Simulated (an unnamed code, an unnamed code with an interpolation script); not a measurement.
**Settings in Wannier-interpolated G0W0: PbF2 (Pnma)**

How do the Wannier model and the GW settings move the interpolated bands of PbF2 (Pnma)?

Method: maximally localised Wannier functions, LDA, plane waves, PAW, in the unnamed code.

The database entry behind the starting cell differs from later determinations by our own check (about 0.2 % short), so it need not match the best structure at ambient conditions.

### 1. The structure

It takes space group Pnma (No. 62, orthorhombic). The conventional cell has a = 6.427 Å, b = 3.891 Å, c = 7.636 Å, α = 90.00°, β = 90.00°, γ = 90.00°. Pb has 5 F at 2.48 to 2.57 Å nearest. F has 4 Pb at 2.48 to 2.51 Å nearest. F has 1 Pb at 2.57 Å nearest. Farther neighbours and most contacts between anions are not listed.

The cell and positions come from the Crystallography Open Database and are kept as given unless a step says otherwise. Spin-orbit coupling is left out unless a step names it. The default PAW set here is soft_2. Its files were made with PBE.

### 2. Wannier model on 8×8×4

Localised functions give a small Hamiltonian that interpolates between mesh points at no cost.

Contents of input.yaml:

```yaml
crystal:
  lattice:
    - [6.42689, 0.0, 0.0]
    - [0.0, 3.89098, 0.0]
    - [0.0, 0.0, 7.63574]
  atoms:
    - { symbol: Pb, position: [0.756, 0.75, 0.103] }
    - { symbol: Pb, position: [0.244, 0.25, 0.897] }
    - { symbol: Pb, position: [0.744, 0.25, 0.603] }
    - { symbol: Pb, position: [0.256, 0.75, 0.397] }
    - { symbol: F, position: [0.142, 0.75, 0.085] }
    - { symbol: F, position: [0.858, 0.25, 0.915] }
    - { symbol: F, position: [0.358, 0.25, 0.585] }
    - { symbol: F, position: [0.642, 0.75, 0.415] }
    - { symbol: F, position: [0.551, 0.75, 0.814] }
    - { symbol: F, position: [0.449, 0.25, 0.186] }
    - { symbol: F, position: [0.949, 0.25, 0.314] }
    - { symbol: F, position: [0.051, 0.75, 0.686] }
kpoints:
  mp_grid: { grid: [4, 4, 2] }
hamiltonian:
  xc: lda
scf:
  occupations: { method: fixed }
  n_extra_bands: 101
output:
  wannier:
    kmesh: [8, 8, 4]
    projections: [{ species: F, l: p, shell: 2 }, { species: Pb, l: p, shell: 6 }]
    minimise: true
    write_hr: true
    seedname: w
    conv_tol: 1.0e-06
    max_iter: 20000
    stability_check: false
    disentanglement:
      window: [1.45, 15.51]
      frozen_window: [1.45, 12.51]
      conv_tol: 1.0e-08
```

The run is started by

```bash
> dft run input.yaml --threads 16 --pin off --max-ram 64512MiB --backend cuda --events-out ev --progress --plain --runs-dir out --devices 1 --max-vram 78GiB
```

Numbers of over 12 decimals in the logs are rounded to 6 here.

Output:

```text
scf.n_extra_bands = 101 over 56 filled bands (N_el = 112.0): the run solves 157 bands
GPUs: using 1 of 1 available (devices: 1).
Engine: dft, aarch64-unknown-linux-gnu
Pseudopotentials: kind: paw
Pseudopotential: Pb, paw, valence charge 14, recommended cutoff 420 eV (normal), Pb.paw
Pseudopotential: F, paw, valence charge 7, recommended cutoff 420 eV (normal), F.paw
Functional definition: SPW92
  exchange = slater_x
  correlation = pw_c
concurrent solve slots: 9 of 16 are kept, ahead of what memory takes: no pass of the eigensolver takes more rounds on 9
[...]
Crystal: 12 atoms, lattice volume = 190.946 Å³
Basis set: ecut = 420 eV, 3749 PW (Γ)
Bands: 157, of which v1, the nominal top of the filled ones, is band 56 counted from 1 (55 counted from 0)
Symmetry: 8 space group operations
Space group: Pnma (ITA 62), of the structure as read, at distance tolerance 5.8e-5 Å
k-points: 18 of 32
Non-local potential: Pb, projectors of the file, l = 0: 2, l = 1: 2, l = 2: 2, l = 3: 2
Non-local potential: F, projectors of the file, l = 0: 2, l = 1: 2, l = 2: 1
PAW form: soft (Blöchl's): semilocal exchange-correlation on the pseudo side does not see the compensation charge
PAW frozen core: Pb, regenerated for the run's functional, and the local potential with it (the file was generated under x = pbe(κ = 0.804, μ = 0.219515), c = pbe(β = 0.066725))
PAW frozen core: F, regenerated for the run's functional, and the local potential with it (the file was generated under x = pbe(κ = 0.804, μ = 0.219515), c = pbe(β = 0.066725))
PAW one-centre angular grid: Pb, 590 points (default); XC on 64 Gauss nodes
PAW one-centre angular grid: F, 110 points (default); XC on 64 Gauss nodes
Initial density: superposition of atomic densities (neutral atoms: chi_scale 0, normalization atom), corrected by the library's trained network
Initial wavefunctions: pseudopotential atomic-orbital guess
[...]
Functional: x = slater, c = lda
SCF iter   1: F=—  HF=-52764.631784 eV  |F-HF|=—  |Δ(HF+E_count)|=         —  Δρ=2.12e-2  dr2=6.60e-1  ethr=1.77e-3  ⟨swp⟩=4.8  Hψ=9563  notcnv=0  defer=1771
preconditioner: auto → Resta (q_TF=auto, 2.496 Å⁻¹)  ε∞=1.8  [insulator: Δε(μ)=3.868 eV  Ē_g=31.748 eV  n_scr=44 (ndim 8)  ℏωp=28.4 eV  f_vac=0.025  ε∞_Penn≈1.8]
SCF iter   2: F=—  HF=-52764.486819 eV  |F-HF|=—  |Δ(HF+E_count)|=   1.45e-1  Δρ=1.07e-2  dr2=1.09e-1  ethr=5.89e-4  ⟨swp⟩=2.1  Hψ=3613  notcnv=0  defer=1774
SCF iter   3: F=—  HF=-52764.456210 eV  |F-HF|=—  |Δ(HF+E_count)|=   3.06e-2  Δρ=1.81e-3  dr2=3.65e-3  ethr=9.71e-5  ⟨swp⟩=2.1  Hψ=2071  notcnv=0  defer=1777
SCF iter   4: F=—  HF=-52764.455139 eV  |F-HF|=—  |Δ(HF+E_count)|=   1.07e-3  Δρ=6.97e-4  dr2=6.47e-4  ethr=3.26e-6  ⟨swp⟩=2.0  Hψ=1997  notcnv=0  defer=1777
SCF iter   5: F=—  HF=-52764.455084 eV  |F-HF|=—  |Δ(HF+E_count)|=   5.52e-5  Δρ=2.61e-4  dr2=8.70e-5  ethr=5.78e-7  ⟨swp⟩=2.0  Hψ=2117  notcnv=0  defer=1777
SCF iter   6: F=—  HF=-52764.454754 eV  |F-HF|=—  |Δ(HF+E_count)|=   3.30e-4  Δρ=4.34e-5  dr2=2.69e-6  ethr=7.77e-8  ⟨swp⟩=2.0  Hψ=1528  notcnv=0  defer=1765
SCF iter   7: F=—  HF=-52764.454753 eV  |F-HF|=—  |Δ(HF+E_count)|=   3.99e-7  Δρ=1.36e-5  dr2=2.73e-7  ethr=2.40e-9  ⟨swp⟩=2.0  Hψ=1525  notcnv=0  defer=1764
SCF iter   8: F=-52764.454753 eV  HF=-52764.454753 eV  |F-HF|=3.19e-9  |Δ(HF+E_count)|=   1.12e-8  Δρ=2.36e-6  dr2=5.83e-9  ethr=8.93e-11  ⟨swp⟩=16.8  Hψ=27155  notcnv=0
SCF 1 converged in 8 iterations: F = -52764.454753 eV  dr2 = 5.83e-9
[...]
concurrent solve slots: 9 of 16 are kept, ahead of what memory takes: no pass of the eigensolver takes more rounds on 9
[...]
NSCF: frozen V_eff on 18 k-points
[...]
NSCF: frozen V_eff on 79 k-points
[...]
SCF converged after 8 iterations
[...]
k-point 17: bands = [... 52 lower, 5.1556, 5.1556, 5.1556, 5.1556, 10.0859, 10.0859, 10.0859, 10.0859, ... 3 higher]
Wannier search: line search 1 of at most 20000: gauge-dependent spread (as the search counts it) 3.9852465 Å², largest recent change 7.5e-1 Å² against conv_tol 1.0e-6 Å², 0 stops escaped
Wannier search: line search 100 of at most 20000: gauge-dependent spread (as the search counts it) 3.6236809 Å², largest recent change 2.0e-5 Å² against conv_tol 1.0e-6 Å², 0 stops escaped
Wannier search: line search 200 of at most 20000: gauge-dependent spread (as the search counts it) 3.6221132 Å², largest recent change 1.5e-5 Å² against conv_tol 1.0e-6 Å², 0 stops escaped
Wannier search: line search 300 of at most 20000: gauge-dependent spread (as the search counts it) 3.6208533 Å², largest recent change 1.3e-5 Å² against conv_tol 1.0e-6 Å², 0 stops escaped
Wannier search: line search 400 of at most 20000: gauge-dependent spread (as the search counts it) 3.6198392 Å², largest recent change 1.0e-5 Å² against conv_tol 1.0e-6 Å², 0 stops escaped
Wannier search: line search 500 of at most 20000: gauge-dependent spread (as the search counts it) 3.6190270 Å², largest recent change 7.5e-6 Å² against conv_tol 1.0e-6 Å², 0 stops escaped
Wannier search: line search 600 of at most 20000: gauge-dependent spread (as the search counts it) 3.6183711 Å², largest recent change 6.7e-6 Å² against conv_tol 1.0e-6 Å², 0 stops escaped
Wannier search: line search 700 of at most 20000: gauge-dependent spread (as the search counts it) 3.6178445 Å², largest recent change 5.4e-6 Å² against conv_tol 1.0e-6 Å², 0 stops escaped
[...]
Wannier search: line search 1100 of at most 20000: gauge-dependent spread (as the search counts it) 3.6165881 Å², largest recent change 2.0e-6 Å² against conv_tol 1.0e-6 Å², 0 stops escaped
Wannier search: line search 1200 of at most 20000: gauge-dependent spread (as the search counts it) 3.6164084 Å², largest recent change 1.9e-6 Å² against conv_tol 1.0e-6 Å², 0 stops escaped
Wannier search: line search 1300 of at most 20000: gauge-dependent spread (as the search counts it) 3.6162620 Å², largest recent change 1.5e-6 Å² against conv_tol 1.0e-6 Å², 0 stops escaped
Wannier search: line search 1400 of at most 20000: gauge-dependent spread (as the search counts it) 3.6161424 Å², largest recent change 1.1e-6 Å² against conv_tol 1.0e-6 Å², 0 stops escaped
```

Elapsed: 39 s, on 1 × NVIDIA GB200 (shared by 2 runs) with 16 threads of Arm Neoverse V2, shared host; peak memory 1.7 GiB.

Numbers from this step:

* gauge-invariant spread: 51.31 Å²
* diagonal spread: 0.03742 Å²
* off-diagonal spread: 3.579 Å²
* total spread: 54.93 Å²
* least projectability: 0.4213
* localisation steps: 1461
* disentanglement steps: 3
* r.m.s. interpolation error: 4.26e-4 eV
* r.m.s. error near the gap: 5.44e-4 eV

Near the gap the model misses directly solved bands by 0.5 meV r.m.s. and by 16 meV at most in the window tested. This tests the starting bands, not the corrections carried with them.

### 3. Wannier model on 4×4×2

input.yaml: that of step 2 with these lines changed.

```diff
@@ -27,3 +27,3 @@
   wannier:
-    kmesh: [8, 8, 4]
+    kmesh: [4, 4, 2]
     projections: [{ species: F, l: p, shell: 2 }, { species: Pb, l: p, shell: 6 }]
```

Output:

```text
[...]
GPUs: using 1 of 1 available (devices: 1).
[...]
Crystal: 12 atoms, lattice volume = 190.946 Å³
Basis set: ecut = 420 eV, 3749 PW (Γ)
Bands: 157, of which v1, the nominal top of the filled ones, is band 56 counted from 1 (55 counted from 0)
Symmetry: 8 space group operations
[...]
k-points: 18 of 32
[...]
SCF iter   1: F=—  HF=-52764.631784 eV  |F-HF|=—  |Δ(HF+E_count)|=         —  Δρ=2.12e-2  dr2=6.60e-1  ethr=1.77e-3  ⟨swp⟩=4.8  Hψ=9563  notcnv=0  defer=1771
[...]
SCF iter   8: F=-52764.454753 eV  HF=-52764.454753 eV  |F-HF|=3.19e-9  |Δ(HF+E_count)|=   1.12e-8  Δρ=2.36e-6  dr2=5.83e-9  ethr=8.93e-11  ⟨swp⟩=16.8  Hψ=27155  notcnv=0
SCF 1 converged in 8 iterations: F = -52764.454753 eV  dr2 = 5.83e-9
[...]
NSCF: frozen V_eff on 18 k-points
[...]
SCF converged after 8 iterations
[...]
k-point 2: bands = [... 52 lower, 4.6779, 4.9432, 5.2520, 5.3992, 10.3036, 11.1502, 11.1536, 11.4141, ... 3 higher]
  k-point 17: bands = [... 52 lower, 5.1556, 5.1556, 5.1556, 5.1556, 10.0859, 10.0859, 10.0859, 10.0859, ... 3 higher]
[...]
```

Run time: 4.7 s. Hardware: 1 × NVIDIA GB200 (shared by 2 runs) with 16 threads; peak memory 1.3 GiB; 21 s of CPU time.

This step gave:

| Property | Result |
| --- | --- |
| gauge-invariant spread | 48.23 Å² |
| diagonal spread | 0.03797 Å² |
| off-diagonal spread | 3.552 Å² |
| total spread | 51.82 Å² |
| least projectability | 0.4213 |
| localisation steps | 782 |
| disentanglement steps | 3 |
| r.m.s. interpolation error | 0.004413 eV |
| r.m.s. error near the gap | 0.005282 eV |

Near the gap the model misses directly solved bands by 5.3 meV r.m.s. and by 72 meV at most in the window tested. This tests the starting bands, not the corrections carried with them.

Frozen up to 6.87 eV; above it the model need not follow the bands. The electronic bands at the labelled points (eV, zero at the valence-band top; v1 is the highest filled band, c1 the lowest empty one):

| point | v4 | v3 | v2 | v1 | c1 | c2 | c3 | c4 |
| --- | --- | --- | --- | --- | --- | --- | --- | --- |
| Γ | -1.43 | -0.48 | -0.31 | 0.00 | 4.17 | 4.90 | 5.83 | 5.84 |
| halfway | -1.29 | -0.44 | -0.42 | -0.06 | 4.32 | 4.54 | 4.87 | 6.30 |
| X | -0.82 | -0.82 | -0.23 | -0.23 | 4.28 | 4.28 | 5.21 | 5.21 |
| halfway | -0.77 | -0.77 | -0.30 | -0.30 | 4.38 | 4.38 | 5.29 | 5.29 |
| S | -0.62 | -0.62 | -0.62 | -0.62 | 4.49 | 4.49 | 4.49 | 4.49 |
| halfway | -0.89 | -0.89 | -0.27 | -0.27 | 4.37 | 4.37 | 4.90 | 4.90 |
| Y | -0.96 | -0.96 | -0.12 | -0.12 | 4.39 | 4.39 | 5.26 | 5.26 |
| halfway | -0.96 | -0.69 | -0.39 | -0.24 | 4.67 | 5.51 | 5.52 | 5.78 |
| Γ | -1.43 | -0.48 | -0.31 | 0.00 | 4.17 | 4.90 | 5.83 | 5.84 |
| halfway | -1.39 | -0.54 | -0.28 | -0.13 | 4.35 | 5.21 | 5.42 | 5.91 |
| Z | -0.96 | -0.96 | -0.23 | -0.23 | 4.82 | 4.82 | 6.00 | 6.00 |
| halfway | -0.80 | -0.80 | -0.28 | -0.28 | 4.61 | 4.61 | 5.34 | 5.34 |
| U | -0.55 | -0.55 | -0.43 | -0.43 | 4.60 | 4.60 | 4.76 | 4.76 |
| halfway | -0.57 | -0.57 | -0.41 | -0.41 | 4.63 | 4.63 | 4.94 | 4.94 |
| R | -0.48 | -0.48 | -0.48 | -0.48 | 4.45 | 4.45 | 4.45 | 4.45 |
| halfway | -0.55 | -0.55 | -0.30 | -0.30 | 4.15 | 4.15 | 5.07 | 5.07 |
| T | -0.54 | -0.54 | -0.20 | -0.20 | 4.07 | 4.07 | 5.65 | 5.65 |
| halfway | -0.61 | -0.61 | -0.38 | -0.38 | 5.26 | 5.26 | 5.36 | 5.36 |
| Z | -0.96 | -0.96 | -0.23 | -0.23 | 4.82 | 4.82 | 6.00 | 6.00 |
| jump to X | -0.82 | -0.82 | -0.23 | -0.23 | 4.28 | 4.28 | 5.21 | 5.21 |
| halfway | -0.73 | -0.73 | -0.29 | -0.29 | 4.37 | 4.37 | 5.06 | 5.06 |
| U | -0.55 | -0.55 | -0.43 | -0.43 | 4.60 | 4.60 | 4.76 | 4.76 |
| jump to Y | -0.96 | -0.96 | -0.12 | -0.12 | 4.39 | 4.39 | 5.26 | 5.26 |
| halfway | -0.75 | -0.75 | -0.14 | -0.14 | 4.21 | 4.21 | 5.47 | 5.47 |
| T | -0.54 | -0.54 | -0.20 | -0.20 | 4.07 | 4.07 | 5.65 | 5.65 |
| jump to S | -0.62 | -0.62 | -0.62 | -0.62 | 4.49 | 4.49 | 4.49 | 4.49 |

The same for Kohn-Sham, solved directly:

| point | v4 | v3 | v2 | v1 | c1 | c2 | c3 | c4 |
| --- | --- | --- | --- | --- | --- | --- | --- | --- |
| Γ | -1.43 | -0.48 | -0.31 | 0.00 | 4.17 | 4.90 | 5.83 | 5.84 |
| X | -0.82 | -0.82 | -0.23 | -0.23 | 4.28 | 4.28 | 5.21 | 5.21 |
| S | -0.62 | -0.62 | -0.62 | -0.62 | 4.49 | 4.49 | 4.49 | 4.49 |
| Y | -0.96 | -0.96 | -0.12 | -0.12 | 4.39 | 4.39 | 5.26 | 5.26 |
| Γ | -1.43 | -0.48 | -0.31 | 0.00 | 4.17 | 4.90 | 5.83 | 5.84 |
| Z | -0.96 | -0.96 | -0.23 | -0.23 | 4.82 | 4.82 | 6.00 | 6.00 |
| U | -0.55 | -0.55 | -0.43 | -0.43 | 4.60 | 4.60 | 4.76 | 4.76 |
| R | -0.48 | -0.48 | -0.48 | -0.48 | 4.45 | 4.45 | 4.45 | 4.45 |
| T | -0.54 | -0.54 | -0.20 | -0.20 | 4.07 | 4.07 | 5.65 | 5.65 |
| Z | -0.96 | -0.96 | -0.23 | -0.23 | 4.82 | 4.82 | 6.00 | 6.00 |
| X | -0.82 | -0.82 | -0.23 | -0.23 | 4.28 | 4.28 | 5.21 | 5.21 |
| U | -0.55 | -0.55 | -0.43 | -0.43 | 4.60 | 4.60 | 4.76 | 4.76 |
| Y | -0.96 | -0.96 | -0.12 | -0.12 | 4.39 | 4.39 | 5.26 | 5.26 |
| T | -0.54 | -0.54 | -0.20 | -0.20 | 4.07 | 4.07 | 5.65 | 5.65 |

### 4. A faulty Wannier input

input.yaml: that of step 3 with these lines changed.

```diff
@@ -35,5 +35,2 @@
     stability_check: false
-    disentanglement:
-      window: [1.45, 15.51]
-      frozen_window: [1.45, 12.51]
-      conv_tol: 1.0e-08
+    disentanglement: { window: [1.45, 15.51] }
```

Output:

```text
[...]
GPUs: using 1 of 1 available (devices: 1).
[...]
Crystal: 12 atoms, lattice volume = 190.946 Å³
Basis set: ecut = 420 eV, 3749 PW (Γ)
Bands: 157, of which v1, the nominal top of the filled ones, is band 56 counted from 1 (55 counted from 0)
Symmetry: 8 space group operations
[...]
k-points: 18 of 32
[...]
SCF iter   1: F=—  HF=-52764.631784 eV  |F-HF|=—  |Δ(HF+E_count)|=         —  Δρ=2.12e-2  dr2=6.60e-1  ethr=1.77e-3  ⟨swp⟩=4.8  Hψ=9563  notcnv=0  defer=1771
[...]
SCF iter   8: F=-52764.454753 eV  HF=-52764.454753 eV  |F-HF|=3.19e-9  |Δ(HF+E_count)|=   1.12e-8  Δρ=2.36e-6  dr2=5.83e-9  ethr=8.93e-11  ⟨swp⟩=16.8  Hψ=27155  notcnv=0
SCF 1 converged in 8 iterations: F = -52764.454753 eV  dr2 = 5.83e-9
[...]
SCF converged after 8 iterations
[...]
k-point 2: bands = [... 52 lower, 4.6779, 4.9432, 5.2520, 5.3992, 10.3036, 11.1502, 11.1536, 11.4141, ... 3 higher]
  k-point 17: bands = [... 52 lower, 5.1556, 5.1556, 5.1556, 5.1556, 10.0859, 10.0859, 10.0859, 10.0859, ... 3 higher]
[...]
```

Run time: 4 s. Hardware: 1 × NVIDIA GB200 (shared by 2 runs) with 16 threads; peak memory 1.3 GiB.

Numbers from this step:

- gauge-invariant spread: 48.23 Å²
- diagonal spread: 0.03797 Å²
- off-diagonal spread: 3.552 Å²
- total spread: 51.82 Å²
- least projectability: 0.4213
- localisation steps: 782
- disentanglement steps: 3
- r.m.s. interpolation error: 0.004413 eV
- r.m.s. error near the gap: 0.005282 eV

No frozen window. Electronic bands along the path, in eV, zero at the valence-band top; v1 is the highest filled band, c1 the lowest empty one:

(Unchanged from step 3.)

The same for Kohn-Sham, solved directly:

(Unchanged from step 3.)

The fault put into this input: nothing frozen.

(Continued in part 2 of 2.)

[Paths, hosts, dates, memory and timing lines, banners, echoed tables and standing remarks are left out of the program output.]

[Logs are printed without paths, hosts, clocks, repeated set-up lines and the standing remarks that a program may print on its own settings, such as how far it seeks lower states.]

[Runs of the session that timed out or met a known fault of the program may be left out.]

[Hosts, paths, dates, database ids (printed as entryN), source tags and the programs' standing remarks are cut or masked in the printed files.]
